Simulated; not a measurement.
**A single-molecule junction: 4,4'-bipyridine, between Au (111) faces with pyramids**

Wanted: the relaxed junction, T(E), conductance and thermopower.

The experiment to be reproduced. Break junctions of 4,4'-bipyridine on gold show two conductance states, at 1.6 × 10⁻⁴ and 6 × 10⁻⁴ G0 (Quek et al., Nat. Nanotechnol. (2009), arXiv:0901.1139).

Method: DFT PBE, plane waves, PAW; relaxation of a junction, electrodes held but for their tips, in the first sound run; inputs show where later runs differ.

## 1. The structure

The cell holds 109 atoms: 89 Au, 2 N, 10 C and 8 H. Cell: a = 8.825 Å, b = 8.825 Å, c = 40.023 Å, α = 90.0°, β = 90.0°, γ = 60.0°. Electrodes: Au (111) 3x3 face with a four-atom pyramid; the apex atoms were set 11.538 Å apart; the free molecule is c1cc(-c2ccncc2)ccn1. Regions: lower lead, 49 atoms (49 Au); bridge, 20 atoms (2 N, 10 C and 8 H); upper lead, 40 atoms (40 Au). The structure is stacked along c, and the current runs across the ab planes.

## 2. Relaxation of the scattering region

The bridge and the electrodes' tips relax, while 81 atoms stay at the lead's spacing, so that the ends still repeat as a lead.

The input, input.yaml:

```yaml
crystal:
  lattice:
    - [8.8246926292, 0.0, 0.0]
    - [4.4123463146, 7.6424079975, 0.0]
    - [0.0, 0.0, 40.022934453]
  atoms:
    - { symbol: Au, position: [0.5, 0.5, 0.0] }
    - { symbol: Au, position: [0.5, 0.833333333, 0.0] }
    - { symbol: Au, position: [0.5, 0.166666667, 0.0] }
    - { symbol: Au, position: [0.833333333, 0.5, 0.0] }
    - { symbol: Au, position: [0.833333333, 0.833333333, 0.0] }
    - { symbol: Au, position: [0.833333333, 0.166666667, 0.0] }
    - { symbol: Au, position: [0.166666667, 0.5, 0.0] }
    - { symbol: Au, position: [0.166666667, 0.833333333, 0.0] }
    - { symbol: Au, position: [0.166666667, 0.166666667, 0.0] }
    - { symbol: Au, position: [0.611111111, 0.611111111, 0.060010021] }
    - { symbol: Au, position: [0.611111111, 0.944444444, 0.060010021] }
    - { symbol: Au, position: [0.611111111, 0.277777778, 0.060010021] }
    - { symbol: Au, position: [0.944444444, 0.611111111, 0.060010021] }
    - { symbol: Au, position: [0.944444444, 0.944444444, 0.060010021] }
    - { symbol: Au, position: [0.944444444, 0.277777778, 0.060010021] }
    - { symbol: Au, position: [0.277777778, 0.611111111, 0.060010021] }
    - { symbol: Au, position: [0.277777778, 0.944444444, 0.060010021] }
    - { symbol: Au, position: [0.277777778, 0.277777778, 0.060010021] }
    - { symbol: Au, position: [0.722222222, 0.722222222, 0.120020041] }
    - { symbol: Au, position: [0.722222222, 0.055555556, 0.120020041] }
    - { symbol: Au, position: [0.722222222, 0.388888889, 0.120020041] }
    - { symbol: Au, position: [0.055555556, 0.722222222, 0.120020041] }
    - { symbol: Au, position: [0.055555556, 0.055555556, 0.120020041] }
    - { symbol: Au, position: [0.055555556, 0.388888889, 0.120020041] }
    - { symbol: Au, position: [0.388888889, 0.722222222, 0.120020041] }
    - { symbol: Au, position: [0.388888889, 0.055555556, 0.120020041] }
    - { symbol: Au, position: [0.388888889, 0.388888889, 0.120020041] }
    - { symbol: Au, position: [0.833333333, 0.833333333, 0.180030062] }
    - { symbol: Au, position: [0.833333333, 0.166666667, 0.180030062] }
    - { symbol: Au, position: [0.833333333, 0.5, 0.180030062] }
[... 19 lines left out ...]
    - { symbol: "N", position: [0.500000661, 0.499997952, 0.411200192] }
    - { symbol: C, position: [0.350070824, 0.56862764, 0.428912367] }
    - { symbol: C, position: [0.343456455, 0.571436543, 0.463529747] }
    - { symbol: C, position: [0.500001497, 0.499995894, 0.481629274] }
    - { symbol: C, position: [0.656546092, 0.428555989, 0.463529614] }
    - { symbol: C, position: [0.649930785, 0.431367015, 0.42891224] }
    - { symbol: C, position: [0.500001848, 0.499995996, 0.518370727] }
    - { symbol: C, position: [0.585106346, 0.571436611, 0.53647023] }
    - { symbol: C, position: [0.581300989, 0.568627721, 0.571087609] }
    - { symbol: "N", position: [0.500001045, 0.499997989, 0.588799808] }
    - { symbol: C, position: [0.418701791, 0.431366989, 0.571087788] }
    - { symbol: C, position: [0.414897217, 0.428556084, 0.536470414] }
    - { symbol: H, position: [0.231054721, 0.62353869, 0.414106713] }
    - { symbol: H, position: [0.21757933, 0.630255364, 0.476049649] }
    - { symbol: H, position: [0.782423514, 0.36973672, 0.476049376] }
    - { symbol: H, position: [0.768946576, 0.376457217, 0.414106462] }
    - { symbol: H, position: [0.652164829, 0.630255221, 0.523950346] }
    - { symbol: H, position: [0.645406145, 0.623538714, 0.585893248] }
    - { symbol: H, position: [0.354596138, 0.376457025, 0.585893611] }
    - { symbol: H, position: [0.347839007, 0.369736769, 0.52395068] }
[... 32 lines left out ...]
    - { symbol: Au, position: [0.722222222, 0.055555556, 0.939989979] }
    - { symbol: Au, position: [0.722222222, 0.388888889, 0.939989979] }
    - { symbol: Au, position: [0.055555556, 0.722222222, 0.939989979] }
    - { symbol: Au, position: [0.055555556, 0.055555556, 0.939989979] }
    - { symbol: Au, position: [0.055555556, 0.388888889, 0.939989979] }
    - { symbol: Au, position: [0.388888889, 0.722222222, 0.939989979] }
    - { symbol: Au, position: [0.388888889, 0.055555556, 0.939989979] }
    - { symbol: Au, position: [0.388888889, 0.388888889, 0.939989979] }
kpoints:
  mp_grid: { grid: [2, 2, 1] }
scf:
  occupations: { method: fermi_dirac, width: 0.1 }
hamiltonian:
  xc: pbe
relax:
  constraints:
    - { sites: [0, 1, 2, 3, 4, 5, 6, 7, 8, 9, 10, 11, 12, 13, 14, 15, 16, 17, 18, 19, 20, 21, 22, 23, 24, 25, 26, 27, 28, 29, 30, 31, 32, 33, 34, 35, 36, 37, 38, 39, 40, 41, 42, 43, 44, 73, 74, 75, 76, 77, 78, 79, 80, 81, 82, 83, 84, 85, 86, 87, 88, 89, 90, 91, 92, 93, 94, 95, 96, 97, 98, 99, 100, 101, 102, 103, 104, 105, 106, 107, 108] }
  f_tol: 0.05
  max_steps: 35
```

Started as:

```console
$ dft run input.yaml --threads 16 --pin off --max-ram 61440MiB --backend cuda --events-out ev --progress --plain --runs-dir out
```

Numbers of over 12 decimals in the logs are rounded to 6 here.

The program printed:

```text
Warning: the atoms were moved onto the symmetric positions of the space group found under crystal.symmetry.tolerance 1.0e-5 (fractional; no operation is sought that the atoms, as they stand in a round, miss by more than twice it, and no atom is moved by as much as it), and the run uses the moved positions. Before a round's move an operation carried an atom to 5.43e-5 Å from where it should land, the largest such dist [...]
[...]
SCF 1 converged in 14 iterations: F = -1173681.827554 eV  dr2 = 9.67e-6
[...]
SCF 2 converged in 6 iterations: F = -1173682.179080 eV  dr2 = 1.73e-5
[...]
SCF 3 converged in 6 iterations: F = -1173682.294697 eV  dr2 = 5.33e-6
[...]
SCF 4 converged in 6 iterations: F = -1173682.276729 eV  dr2 = 7.93e-6
[...]
SCF 5 converged in 9 iterations: F = -1173682.328704 eV  dr2 = 7.62e-8
[...]
SCF 6 converged in 9 iterations: F = -1173682.348989 eV  dr2 = 1.52e-8
[...]
SCF 7 converged in 9 iterations: F = -1173682.364645 eV  dr2 = 1.47e-8
[...]
SCF 8 converged in 6 iterations: F = -1173682.368960 eV  dr2 = 2.64e-6
[...]
SCF 9 converged in 5 iterations: F = -1173682.377621 eV  dr2 = 3.19e-6
[...]
SCF 10 converged in 4 iterations: F = -1173682.377623 eV  dr2 = 9.10e-8
[...]
SCF converged after 4 iterations
[...]
- { symbol: C, position: [0.356592, 0.530800, 0.427766] }
    - { symbol: C, position: [0.351650, 0.531412, 0.462469] }
    - { symbol: C, position: [0.499556, 0.500035, 0.481580] }
    - { symbol: C, position: [0.647364, 0.468689, 0.462439] }
    - { symbol: C, position: [0.642230, 0.469360, 0.427733] }
    - { symbol: C, position: [0.499592, 0.499965, 0.518420] }
    - { symbol: C, position: [0.616053, 0.531311, 0.537561] }
    - { symbol: C, position: [0.611589, 0.530640, 0.572267] }
    - { symbol: N, position: [0.499452, 0.499913, 0.590193] }
    - { symbol: C, position: [0.387392, 0.469200, 0.572234] }
    - { symbol: C, position: [0.383062, 0.468588, 0.537531] }
    - { symbol: H, position: [0.241483, 0.556824, 0.413260] }
    - { symbol: H, position: [0.229457, 0.560846, 0.474607] }
    - { symbol: H, position: [0.769645, 0.439168, 0.474552] }
    - { symbol: H, position: [0.757274, 0.443257, 0.413196] }
    - { symbol: H, position: [0.708812, 0.560832, 0.525448] }
    - { symbol: H, position: [0.700532, 0.556743, 0.586804] }
    - { symbol: H, position: [0.298306, 0.443176, 0.586740] }
    - { symbol: H, position: [0.290303, 0.439154, 0.525393] }
    - { symbol: Au, position: [0.500168, 0.498079, 0.648022] }
    - { symbol: Au, position: [0.609188, 0.609333, 0.703724] }
    - { symbol: Au, position: [0.281301, 0.609524, 0.703713] }
    - { symbol: Au, position: [0.609506, 0.281078, 0.703688] }
    - { symbol: Au, position: [0.388889, 0.388889, 0.759960] }
    - { symbol: Au, position: [0.388889, 0.722222222, 0.759960] }
    - { symbol: Au, position: [0.388889, 0.055556, 0.759960] }
    - { symbol: Au, position: [0.722222, 0.388889, 0.759960] }
    - { symbol: Au, position: [0.722222, 0.722222222, 0.759960] }
    - { symbol: Au, position: [0.722222, 0.055556, 0.759960] }
    - { symbol: Au, position: [0.055556, 0.388889, 0.759960] }
    - { symbol: Au, position: [0.055556, 0.722222222, 0.759960] }
    - { symbol: Au, position: [0.055556, 0.055556, 0.759960] }
    - { symbol: Au, position: [0.500000, 0.500000, 0.819970] }
    - { symbol: Au, position: [0.500000, 0.833333, 0.819970] }
    - { symbol: Au, position: [0.500000, 0.166667, 0.819970] }
    - { symbol: Au, position: [0.833333, 0.500000, 0.819970] }
    - { symbol: Au, position: [0.8333333335, 0.833333, 0.819970] }
    - { symbol: Au, position: [0.833333, 0.166667, 0.819970] }
    - { symbol: Au, position: [0.166667, 0.500000, 0.819970] }
    - { symbol: Au, position: [0.166667, 0.833333, 0.819970] }
    - { symbol: Au, position: [0.166667, 0.166667, 0.819970] }
    - { symbol: Au, position: [0.611111111, 0.611111111, 0.879980] }
    - { symbol: Au, position: [0.6111111115, 0.944444, 0.879980] }
    - { symbol: Au, position: [0.611111111, 0.277778, 0.879980] }
    - { symbol: Au, position: [0.944444, 0.611111111, 0.879980] }
    - { symbol: Au, position: [0.944444, 0.944444, 0.879980] }
    - { symbol: Au, position: [0.944444, 0.277778, 0.879980] }
    - { symbol: Au, position: [0.277778, 0.611111111, 0.879980] }
    - { symbol: Au, position: [0.277778, 0.944444, 0.879980] }
    - { symbol: Au, position: [0.277778, 0.277778, 0.879980] }
    - { symbol: Au, position: [0.722222, 0.722222222, 0.939989979] }
    - { symbol: Au, position: [0.722222, 0.055556, 0.939989979] }
    - { symbol: Au, position: [0.722222, 0.388889, 0.939989979] }
    - { symbol: Au, position: [0.055556, 0.722222222, 0.939989979] }
    - { symbol: Au, position: [0.055556, 0.055556, 0.939989979] }
    - { symbol: Au, position: [0.055556, 0.388889, 0.939989979] }
    - { symbol: Au, position: [0.388889, 0.722222222, 0.939989979] }
    - { symbol: Au, position: [0.388889, 0.055556, 0.939989979] }
    - { symbol: Au, position: [0.388889, 0.388889, 0.939989979] }
```

Elapsed: 20 s, on 1 × NVIDIA GB200 with 16 threads of Arm Neoverse V2, shared host; peak memory 2 GiB.

This run has no spin polarisation although its electron count is odd.

The steps of the relaxation:

```tsv
step	energy less that of the first step (eV)	largest force component (eV/Å)
1	0.0000	0.6029
2	-0.3515	0.3986
3	-0.4671	0.2079
4	-0.4492	0.6264
5	-0.5011	0.0614
6	-0.5214	0.0446
7	-0.5371	0.1070
8	-0.5414	0.1129
9	-0.5501	0.0349
10	-0.5501	0.0347
```

Relaxation step 4 was tried and not accepted.

The atoms that moved most (Å):

```tsv
atom	dx	dy	dz	length
H69	-0.201	0.531	0.058	0.570
H63	-0.201	-0.530	-0.058	0.570
H64	0.194	0.531	-0.060	0.568
H66	0.194	-0.531	0.060	0.568
H68	-0.202	0.510	0.034	0.550
H62	-0.202	-0.510	-0.034	0.550
H65	0.192	0.511	-0.036	0.547
H67	0.192	-0.510	0.036	0.547
```

This step gave:

```
energy at zero smearing : -1173681.6506 eV
```

The largest force component on a free atom ends at 0.035 eV/Å, under the limit of 0.05. The apex atoms end 11.85 Å apart, and their nearest bridge atoms lie at 2.31 Å (Au–N) and 2.31 Å (Au–N).

(Continued in part 2 of 3.)

[Logs are printed without paths, hosts, clocks, repeated set-up lines and the standing remarks that a program may print on its own settings, such as how far it seeks lower states.]

[Hosts, paths, dates, database ids (printed as entryN), source tags and the programs' standing remarks are cut or masked in the printed files.]
